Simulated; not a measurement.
## Si2Ni (Fm-3m): free strain along [010] against strain, fitted and tested on a withheld row

System: Si2Ni (Fm-3m), 2 Si and 1 Ni in the cell. From the study “Si2Ni (Fm-3m) under uniaxial strain along [001]”.

Method: DFT PBEsol, scalar-relativistic, plane waves, PAW; PAW set soft_1. Settings shared by all rows: cutoff 420 eV. The runs are without spin polarisation, although Ni often carries a moment. The PAW files were made for PBE; the program adapts parts of them to the functional of the run, but their partial waves stay those of PBE, an approximation that was not tested in this session. Only the zone centre was solved, so an instability at another wavevector cannot show here.

Stress is positive in compression; energies are extrapolated to zero smearing, and E0 is that at rest; the edges not held and the atoms are relaxed in each cell; all runs use 16×16×16 k points and Methfessel-Paxton smearing of 0.2 eV.

The table, with one value held back:

```csv
strain (%),free strain along [010] (%)
-4,1.697
-3,1.276
-2,0.851
-1,?
0,0.000
1,-0.415
2,-0.817
3,-1.202
4,-1.571
```

Fit the rows given and predict the free strain along [010] at strain = -1 %.

**Law.** A free edge answers a strain in proportion at first, so a cubic holds the ratio and its change. In symbols, y = c0 + c1 x + c2 x² + c3 x³, both in %, with free strain along [010] in %.

**Fit.** Least squares on 8 rows gives c0 = 7.6532e-4, c1 = -0.41953, c2 = 0.0039274 and c3 = 6.9427e-4.

```csv
strain (%),computed,fit,computed − fit
-4,1.697,1.6973,-0.0003
-3,1.276,1.2760,0.0000
-2,0.851,0.8500,0.0010
0,0.000,0.0008,-0.0008
1,-0.415,-0.4141,-0.0009
2,-0.817,-0.8170,0.0000
3,-1.202,-1.2037,0.0017
4,-1.571,-1.5701,-0.0009
```

At zero strain the ratio is −c1 = 0.42, the Poisson ratio for this pair of directions.

**Prediction.** At strain = -1 % the law predicts 0.4235 %. The computed value is 0.426 %, 0.0025 above the prediction (0.6 % of it). The row lies between fitted rows, so this is an interpolation. The miss is 2.8 times the rms residual of the fit, 0.0009.

Wall times in the study that this comes from, which may hold more runs than are used here (PBEsol, Si2Ni, 3 atoms, cutoff 420 eV), all on 4 threads of Arm Neoverse V2, shared host:

| run | k-mesh | runs | wall time |
| --- | --- | --- | --- |
| cell relaxation | 14×14×14 | 1 | 4.2 s |
| cell relaxation | 16×16×16 | 9 | 5.1 to 14 s each |
| DFPT phonons | 16×16×16 | 9 | 16 to 43 s each |

[Logs are printed without paths, hosts, clocks, repeated set-up lines and the standing remarks that a program may print on its own settings, such as how far it seeks lower states.]

[Hosts, paths, dates, database ids (printed as entryN), source tags and the programs' standing remarks are cut or masked in the printed files.]
